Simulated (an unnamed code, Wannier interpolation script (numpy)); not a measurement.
# Strain and the Hall conductivities of CaCd

How sensitive is the Hall response of CaCd to the lattice?

Calculated with the unnamed code; PBE, plane waves, spinors with spin–orbit coupling; Wannier interpolation.

## Step 1: Starting point

The structure is cubic, space group Pm-3m (No. 221). The conventional cell has a = 3.809 Å, b = 3.809 Å, c = 3.809 Å, α = 90.00°, β = 90.00°, γ = 90.00°. Nearest to Ca lie 8 Cd at 3.30 Å. Cd has 8 Ca at 3.30 Å nearest. Farther neighbours are not listed.

The cell is taken from the Materials Project. The cell comes from a database of computed structures and need not be a phase that has been made.

## Step 2: Self-consistent run, the unnamed code

Without spin–orbit coupling the spin Hall conductivity of a non-magnetic crystal vanishes, so the run uses two-component states. It also sets the energy scale for the windows of the Wannier step. A path through the zone is solved too, as a test for the model.

input.yaml

```yaml
crystal:
  lattice:
    - [3.80926031, 0.0, 0.0]
    - [0.0, 3.80926031, 0.0]
    - [0.0, 0.0, 3.80926031]
  atoms:
    - { symbol: Ca, position: [0.0, 0.0, 0.0] }
    - { symbol: Cd, position: [0.5, 0.5, 0.5] }
kpoints:
  mp_grid: { grid: [6, 6, 6] }
  band_path:
    path:
      - [0.0, 0.0, 0.0]
      - [0.0, 0.5, 0.0]
      - [0.5, 0.5, 0.0]
      - [0.0, 0.0, 0.0]
      - [0.5, 0.5, 0.5]
      - [0.0, 0.5, 0.0]
    npoints: 15
scf:
  occupations: { method: fermi_dirac, width: 0.05 }
  n_extra_bands: 24
  max_iter: 120
hamiltonian:
  xc: pbe
magnetization:
  noncollinear: true
  spin_orbit: true
output:
  write_bands: true
  eigenvalues: true
checkpoint:
  write: ck
```

Started as:

```bash
> dft run input.yaml --threads 2 --pin off --max-ram 5120MiB --backend cpu --events-out ev --progress --plain --runs-dir out
```

Numbers of over 12 decimals in the logs are rounded to 6 here.

The log of the run:

```text
scf.n_extra_bands = 24 over 30 filled bands (N_el = 30.0): the run solves 54 bands
Engine: dft, aarch64-unknown-linux-gnu
Pseudopotentials: kind: paw_fr
Pseudopotential: Ca, paw_fr, valence charge 10, recommended cutoff 420 eV (normal), Ca.paw#standard-fr
Pseudopotential: Cd, paw_fr, valence charge 20, recommended cutoff 420 eV (normal), Cd.paw#standard-fr
Functional definition: PBE
[...]
k-point 0: bands = [... 26 lower, 3.2415, 3.2415, 11.0090, 11.0090, 11.0090, 11.0090, 13.5399, 13.5399, ... 20 higher]
  k-point 1: bands = [... 26 lower, 3.5663, 3.5663, 10.3174, 10.3174, 11.0670, 11.0670, 12.6649, 12.6649, ... 20 higher]
  k-point 2: bands = [... 26 lower, 4.5120, 4.5120, 8.3561, 8.3561, 11.1935, 11.1935, 11.9988, 11.9988, ... 20 higher]
  k-point 19: bands = [... 26 lower, 8.7835, 8.7835, 8.9783, 8.9783, 8.9783, 8.9783, 9.5179, 9.5179, ... 20 higher]
[key lines of the parts left out:]
SCF converged after 8 iterations
Magnetization: |M| = 0.0000 μB,  M = (+0.0000, +0.0000, +0.0000) μB
Free energy (F): -10074.746485 eV
Fermi energy:    9.470735 eV
```

The job ended after 19 s (2 threads of Arm Neoverse V1, shared host; peak memory 0.48 GiB; 37 s of CPU time).

Numbers from this step:

| Quantity | Value |
| --- | --- |
| Fermi energy | 9.471 eV |

The run, held to time reversal, converged; its Fermi energy lies at 9.47 eV on this program's zero.

## Step 3: The Wannier set

The dense sums are done on a tight-binding model made from this coarse mesh. The frozen window covers the Fermi energy, where the model has to be best; the outer window reaches high to give the trial orbitals states to project on.

Trial orbitals: Ca 4s, Ca 4p, Ca 3d, Cd 5s, Cd 5p and Cd 4d (36 spinor functions). The windows are counted from the Fermi energy of the run before: outer to 27.2 eV above it, frozen to 3.0 eV.

input.yaml, the sections that differ from step 2:

```yaml
kpoints:
  mp_grid: { grid: [6, 6, 6] }
checkpoint:
  read: ck
output:
  wannier:
    kmesh: [4, 4, 4]
    projections:
      - { species: Ca, l: s, shell: 4 }
      - { species: Ca, l: p, shell: 4 }
      - { species: Ca, l: d, shell: 3 }
      - { species: Cd, l: s, shell: 5 }
      - { species: Cd, l: p, shell: 5 }
      - { species: Cd, l: d, shell: 4 }
    seedname: w
    disentanglement: { window: [0.36, 36.69], frozen_window: [0.36, 12.47] }
# crystal, scf, hamiltonian, magnetization: as in step 2
```

The log of the run:

```text
Ca: the file doesn't list 3d, so it is added from the neutral free atom; the dataset's partial waves leave at most 8.5e-3 of an orbital's norm unspanned inside its sphere
Ca: the file doesn't list 4p, so it is added from the neutral free atom; the dataset's partial waves leave at most 1.1e-3 of an orbital's norm unspanned inside its sphere
[...]
k-point 0: bands = [... 26 lower, 3.2416, 3.2416, 11.0090, 11.0090, 11.0090, 11.0090, 13.5399, 13.5399, ... 20 higher]
  k-point 1: bands = [... 26 lower, 3.5663, 3.5663, 10.3174, 10.3174, 11.0669, 11.0669, 12.6649, 12.6649, ... 20 higher]
  k-point 2: bands = [... 26 lower, 4.5120, 4.5120, 8.3561, 8.3561, 11.1934, 11.1934, 11.9988, 11.9988, ... 20 higher]
  k-point 19: bands = [... 26 lower, 8.7835, 8.7835, 8.9783, 8.9783, 8.9783, 8.9783, 9.5179, 9.5179, ... 20 higher]
[key lines of the parts left out:]
SCF converged after 2 iterations
Magnetization: |M| = 0.0000 μB,  M = (+0.0000, +0.0000, +0.0000) μB
Free energy (F): -10074.746485 eV
Fermi energy:    9.470731 eV
```

Elapsed: 35 s, on 2 threads; peak memory 0.76 GiB; 68 s of CPU time.

The run warns that some states missed the solver's threshold; the test on the path below shows whether that reached the model.

The run wrote the overlaps, projections and energies for the next step.

## Step 4: Interpolation on dense meshes

Now the model is summed over the zone. Several meshes show the convergence; the finer ones use the symmetry of the state to skip equivalent points.

A script picks the subspace from the projections, lowers the spread by a short descent, and takes spin and orbital operators from the orthonormalised projections. Pairs of states closer than 0.02 eV are damped in the spin and orbital sums (the key broadening serves the optics alone). Meshes are rounded to multiples of the Wannier mesh, and the results are averaged over the point group, which imposes its zeros and equalities. The tops of the windows are set anew from the energies on the Wannier mesh. The key l_leaves_out drops the listed p shells from the orbital operator. 

berry.in

```
seed = w
model = projections
fermi_energy = 9.47073
temperature = 100
threads = 2
electrons = 14
meshes = 20 20 20  44 44 44  64 64 64
reduce_mesh = true
outer_window = 0.36 35.69
frozen_window = 0.36 12.47
subspace_iterations = 15
spread_steps = 150
start = atomic
l_leaves_out = 2 5  # p shells of the metals
broadening = 0.1
bands_file = bands.tsv
path = 0 0 0  0 0.5 0  0.5 0.5 0  0 0 0  0.5 0.5 0.5  0 0.5 0
check_window = 1.5
```

Started as:

```bash
> python berry.py berry.in
```

The log of the run:

```text
Wannier interpolation of Berry-phase quantities

 bands 88, functions 36, k-points 64 (4 4 4), neighbours 6
 states in the outer window: 60 to 70; frozen: 16 to 22
 subspace: Omega_I = 35.8947 A^2 after 15 iterations; least singular value of the projections 1.14e-01; spread descent 42 steps; share on the trial orbitals 0.9898
 total spread 59.1518 A^2
   n      centre (A)                     spread (A^2)
   1    0.0000    0.0000    0.0000     2.2452
   2    0.0000    0.0000    0.0000     2.2452
   3    0.0000    0.0000    0.0000     2.8806
   4    0.0000    0.0000    0.0000     2.8806
   5    0.0000    0.0000    0.0000     2.8806
   6    0.0000    0.0000    0.0000     2.8806
[...]
sums are averaged over 96 operations of the point group (48 with time reversal)
 Fermi level of the model for 14 electrons at 100 K: 9.4443 eV (-26 meV from the typed one)

 bands on the path within 1.5 eV of the Fermi level: miss against the run's own, r.m.s. 26.4 meV, largest 79 meV (446 levels)
 model ready after 9 s

 anomalous Hall conductivity at the Fermi level (S/cm)
   mesh            T = 0: yz          zx          xy    |  T: yz          zx          xy       seconds   points summed
   20   20   20          0.0         0.0         0.0  |         0.0         0.0         0.0      11.1      8000
   44   44   44          0.0         0.0         0.0  |         0.0         0.0         0.0       5.1      3584
   64   64   64          0.0         0.0         0.0  |         0.0         0.0         0.0      14.4     10560
 mesh 20 20 20: spin Hall z:xy x:yz y:zx     102.2     102.2     102.2; orbital     873.5     873.5     873.5; Nernst   0.000   0.000   0.000
 mesh 44 44 44: spin Hall z:xy x:yz y:zx     132.2     132.2     132.2; orbital     934.7     934.7     934.7; Nernst   0.000   0.000   0.000
 mesh 64 64 64: spin Hall z:xy x:yz y:zx     117.9     117.9     117.9; orbital     919.1     919.1     919.1; Nernst   0.000   0.000   0.000
 largest part removed by the averaging on the shifted mesh 20 20 20 (noise of model and mesh): ahc 0, shc 33, ohc 44

 at the Fermi level, T = 100 K: states below 13.997, density of states 1.301 /eV a cell
[...]
plasma energies xx yy zz (eV):    6.076    6.076    6.076
[...]
spin Hall conductivity ((hbar/e) S/cm); rows current, columns field
   x         0.0        0.0        0.0
             0.0        0.0      117.9
             0.0     -117.9        0.0
   y         0.0        0.0     -117.9
             0.0        0.0        0.0
           117.9        0.0        0.0
   z         0.0      117.9        0.0
          -117.9        0.0        0.0
             0.0        0.0        0.0
 orbital (atom-centred) Hall conductivity ((hbar/e) S/cm); rows current, columns field
   x         0.0        0.0        0.0
             0.0        0.0      919.1
             0.0     -919.1        0.0
   y         0.0        0.0     -919.1
             0.0        0.0        0.0
           919.1        0.0        0.0
   z         0.0      919.1        0.0
          -919.1        0.0        0.0
             0.0        0.0        0.0
[...]
done after 40 s
```

Wall time 41 s (2 threads); peak memory 0.33 GiB; 73 s of CPU time.

Counting electrons on the dense mesh moves the Fermi energy by -26 meV from the typed one; the mesh and smearing of the self-consistent run and the miss of the model all enter. All sums of the script use the moved value.

The model follows the run's bands within 1.5 eV of the Fermi energy to 26 meV r.m.s. and 79 meV at worst, inside the 50 and 400 meV that were set as limits.

On the meshes from coarse to fine the spin Hall component z:xy at 100 K reads 102, 132 and 118 (hbar/e) S/cm. The last step changes it by about 12 %, so the sum is not converged.

T = 100 K, mesh [64, 64, 64]. Spin Hall conductivity, z:xy = x:yz = y:zx against shift of the Fermi energy, zero at the neutral filling:

| shift of the Fermi energy (eV) | spin Hall conductivity, z:xy = x:yz = y:zx ((hbar/e) S/cm) |
| --- | --- |
| -1.50 | 11.2 |
| -1.40 | 12.1 |
| -1.30 | 13.2 |
| -1.20 | 14.7 |
| -1.10 | 16.7 |
| -1.00 | 19.5 |
| -0.90 | 24 |
| -0.80 | 31.5 |
| -0.65 | 45.1 |
| -0.55 | 48.9 |
| -0.45 | -160 |
| -0.35 | -216 |
| -0.25 | 37.4 |
| -0.15 | 97.1 |
| -0.05 | 116 |
| 0.00 | 118 |
| 0.05 | 124 |
| 0.15 | 122 |
| 0.25 | 123 |
| 0.35 | 122 |
| 0.45 | 111 |
| 0.55 | 108 |
| 0.65 | 101 |
| 0.80 | 67.1 |
| 0.90 | 13.5 |
| 1.00 | -17.3 |
| 1.10 | -31.4 |
| 1.20 | -42.7 |
| 1.30 | -56.6 |
| 1.40 | -57.7 |
| 1.50 | -50.5 |

## Step 5: SCF on spinors, the unnamed code

The cell is changed (volume strain -0.060, counted from the unstrained cell), and the chain is run anew.

The cell differs from the one that the last finished run ended in (a 3.809 → 3.731 Å, b 3.809 → 3.731 Å, c 3.809 → 3.731 Å).

input.yaml, the sections that differ from step 3:

```yaml
crystal:
  lattice:
    - [3.73149848, 0.0, 0.0]
    - [0.0, 3.73149848, 0.0]
    - [0.0, 0.0, 3.73149848]
  atoms:
    - { symbol: Ca, position: [0.0, 0.0, 0.0] }
    - { symbol: Cd, position: [0.5, 0.5, 0.5] }
kpoints:
  mp_grid: { grid: [6, 6, 6] }
  band_path:
    path:
      - [0.0, 0.0, 0.0]
      - [0.0, 0.5, 0.0]
      - [0.5, 0.5, 0.0]
      - [0.0, 0.0, 0.0]
      - [0.5, 0.5, 0.5]
      - [0.0, 0.5, 0.0]
    npoints: 15
output:
  write_bands: true
  eigenvalues: true
checkpoint:
  write: ck
# scf, hamiltonian, magnetization: as in step 3
```

Started as:

```bash
> dft run input.yaml --threads 2 --pin off --max-ram 5120MiB --backend cpu --events-out ev --progress --plain --runs-dir out
```

The log of the run:

```text
[...]
Crystal: 2 atoms, lattice volume = 51.958 Å³
Basis set: ecut = 420 eV, 1021 PW (Γ)
Bands: 54, of which v1, the nominal top of the filled ones, is band 30 counted from 1 (29 counted from 0)
Symmetry: 48 space group operations + 48 with time reversal
[...]
k-points: 20 of 216
Projection manifold: j_resolved (fully-relativistic pseudo-atomic orbitals)
[...]
k-point 0: bands = [... 26 lower, 3.7814, 3.7814, 11.7944, 11.7944, 11.7944, 11.7944, 14.5200, 14.5200, ... 20 higher]
  k-point 1: bands = [... 26 lower, 4.1257, 4.1257, 11.1150, 11.1150, 11.8483, 11.8483, 13.5623, 13.5623, ... 20 higher]
  k-point 2: bands = [... 26 lower, 5.1295, 5.1295, 9.1111, 9.1111, 11.9656, 11.9656, 12.8391, 12.8391, ... 20 higher]
  k-point 19: bands = [... 26 lower, 9.4301, 9.4301, 9.6369, 9.6369, 9.6369, 9.6369, 10.4827, 10.4827, ... 20 higher]
[key lines of the parts left out:]
SCF converged after 8 iterations
Magnetization: |M| = 0.0000 μB,  M = (+0.0000, +0.0000, +0.0000) μB
Free energy (F): -10074.696411 eV
Fermi energy:    10.219153 eV
```

Run time: 19 s. Hardware: 2 threads; peak memory 0.48 GiB.

Read from the output:

```
Fermi energy : 10.22 eV
```

The run, held to time reversal, converged; its Fermi energy lies at 10.22 eV on this program's zero.

## Step 6: Wannier functions

The Wannier step is made anew for this run.

Trial orbitals: Ca 4s, Ca 4p, Ca 3d, Cd 5s, Cd 5p and Cd 4d (36 spinor functions). The windows are counted from the Fermi energy of the run before: outer to 28.4 eV above it, frozen to 3.0 eV.

input.yaml, the sections that differ from step 5:

```yaml
kpoints:
  mp_grid: { grid: [6, 6, 6] }
checkpoint:
  read: ck
output:
  wannier:
    kmesh: [4, 4, 4]
    projections:
      - { species: Ca, l: s, shell: 4 }
      - { species: Ca, l: p, shell: 4 }
      - { species: Ca, l: d, shell: 3 }
      - { species: Cd, l: s, shell: 5 }
      - { species: Cd, l: p, shell: 5 }
      - { species: Cd, l: d, shell: 4 }
    seedname: w
    disentanglement: { window: [1.03, 38.58], frozen_window: [1.03, 13.22] }
# crystal, scf, hamiltonian, magnetization: as in step 5
```

The log of the run:

```text
[...]
Crystal: 2 atoms, lattice volume = 51.958 Å³
Basis set: ecut = 420 eV, 1021 PW (Γ)
Bands: 54, of which v1, the nominal top of the filled ones, is band 30 counted from 1 (29 counted from 0)
Symmetry: 48 space group operations + 48 with time reversal
[...]
k-points: 20 of 216
Projection manifold: j_resolved (fully-relativistic pseudo-atomic orbitals)
[...]
k-point 0: bands = [... 26 lower, 3.7814, 3.7814, 11.7943, 11.7943, 11.7943, 11.7943, 14.5200, 14.5200, ... 20 higher]
  k-point 1: bands = [... 26 lower, 4.1258, 4.1258, 11.1149, 11.1149, 11.8481, 11.8481, 13.5622, 13.5622, ... 20 higher]
  k-point 2: bands = [... 26 lower, 5.1295, 5.1295, 9.1110, 9.1110, 11.9654, 11.9654, 12.8390, 12.8390, ... 20 higher]
  k-point 19: bands = [... 26 lower, 9.4301, 9.4301, 9.6369, 9.6369, 9.6369, 9.6369, 10.4827, 10.4827, ... 20 higher]
[key lines of the parts left out:]
SCF converged after 3 iterations
Magnetization: |M| = 0.0000 μB,  M = (+0.0000, +0.0000, +0.0000) μB
Free energy (F): -10074.696411 eV
Fermi energy:    10.219134 eV
```

The job ended after 35 s (2 threads; peak memory 0.74 GiB; 67 s of CPU time).

The run warns that some states missed the solver's threshold; the test on the path below shows whether that reached the model.

The run wrote the overlaps, projections and energies for the next step.

## Step 7: Berry-phase sums

The script again builds its own model from the overlaps and sums it.

berry.in

```
seed = w
model = projections
fermi_energy = 10.21915
temperature = 100
threads = 2
electrons = 14
meshes = 20 20 20  44 44 44  68 68 68
reduce_mesh = true
outer_window = 1.03 37.75
frozen_window = 1.03 13.22
subspace_iterations = 15
spread_steps = 150
start = atomic
l_leaves_out = 2 5  # p shells of the metals
broadening = 0.1
bands_file = bands.tsv
path = 0 0 0  0 0.5 0  0.5 0.5 0  0 0 0  0.5 0.5 0.5  0 0.5 0
check_window = 1.5
```

Started as:

```bash
> python berry.py berry.in
```

The log of the run:

```text
Wannier interpolation of Berry-phase quantities

 bands 88, functions 36, k-points 64 (4 4 4), neighbours 6
 states in the outer window: 60 to 70; frozen: 16 to 20
 subspace: Omega_I = 34.8610 A^2 after 15 iterations; least singular value of the projections 1.04e-01; spread descent 31 steps; share on the trial orbitals 0.9889
 total spread 57.2422 A^2
   n      centre (A)                     spread (A^2)
   1    0.0000    0.0000    0.0000     2.1784
   2    0.0000    0.0000    0.0000     2.1784
   3    0.0000    0.0000    0.0000     2.7958
   4    0.0000    0.0000    0.0000     2.7958
   5    0.0000    0.0000    0.0000     2.7959
   6    0.0000    0.0000    0.0000     2.7959
[...]
sums are averaged over 96 operations of the point group (48 with time reversal)
 Fermi level of the model for 14 electrons at 100 K: 10.1925 eV (-27 meV from the typed one)

 bands on the path within 1.5 eV of the Fermi level: miss against the run's own, r.m.s. 35.1 meV, largest 100 meV (412 levels)
 model ready after 9 s

 anomalous Hall conductivity at the Fermi level (S/cm)
   mesh            T = 0: yz          zx          xy    |  T: yz          zx          xy       seconds   points summed
   20   20   20          0.0         0.0         0.0  |         0.0         0.0         0.0      11.1      8000
   44   44   44          0.0         0.0         0.0  |         0.0         0.0         0.0       5.2      3584
   68   68   68          0.0         0.0         0.0  |         0.0         0.0         0.0      14.7     10560
 mesh 20 20 20: spin Hall z:xy x:yz y:zx      69.5      69.5      69.5; orbital     896.7     896.7     896.7; Nernst   0.000   0.000   0.000
 mesh 44 44 44: spin Hall z:xy x:yz y:zx      98.7      98.7      98.7; orbital     991.8     991.8     991.8; Nernst   0.000   0.000   0.000
 mesh 68 68 68: spin Hall z:xy x:yz y:zx      89.0      89.0      89.0; orbital     975.6     975.6     975.6; Nernst   0.000   0.000   0.000
 largest part removed by the averaging on the shifted mesh 20 20 20 (noise of model and mesh): ahc 0, shc 19, ohc 35

 at the Fermi level, T = 100 K: states below 14.001, density of states 1.186 /eV a cell
[...]
plasma energies xx yy zz (eV):    5.945    5.945    5.945
[...]
spin Hall conductivity ((hbar/e) S/cm); rows current, columns field
   x         0.0        0.0        0.0
             0.0        0.0       89.0
             0.0      -89.0        0.0
   y         0.0        0.0      -89.0
             0.0        0.0        0.0
            89.0        0.0        0.0
   z         0.0       89.0        0.0
           -89.0        0.0        0.0
             0.0        0.0        0.0
 orbital (atom-centred) Hall conductivity ((hbar/e) S/cm); rows current, columns field
   x         0.0        0.0        0.0
             0.0        0.0      975.6
             0.0     -975.6        0.0
   y         0.0        0.0     -975.6
             0.0        0.0        0.0
           975.6        0.0        0.0
   z         0.0      975.6        0.0
          -975.6        0.0        0.0
             0.0        0.0        0.0
[...]
done after 40 s
```

Run time: 40 s. Hardware: 2 threads; peak memory 0.33 GiB; 73 s of CPU time.

Counting electrons on the dense mesh moves the Fermi energy by -27 meV from the typed one; the mesh and smearing of the self-consistent run and the miss of the model all enter. All sums of the script use the moved value.

The model follows the run's bands within 1.5 eV of the Fermi energy to 35 meV r.m.s. and 100 meV at worst, inside the 50 and 400 meV that were set as limits.

On the meshes from coarse to fine the spin Hall component z:xy at 100 K reads 70, 99 and 89 (hbar/e) S/cm. The last step changes it by about 11 %, so the sum is not converged.

(Continued in part 2 of 2.)

[Logs and program files are shortened in this print: banners, set-up blocks, solver, clock and traceback lines can be left out without a mark of their own.]

[Logs are printed without paths, hosts, clocks, repeated set-up lines and the standing remarks that a program may print on its own settings, such as how far it seeks lower states.]

[Hosts, paths, dates, database ids (printed as entryN), source tags and the programs' standing remarks are cut or masked in the printed files.]

[Where a cell is said to come from a database of computed structures, the database is the Materials Project.]

[Lattice constants of own cells that a recipe calls measured were typed without a cited source.]
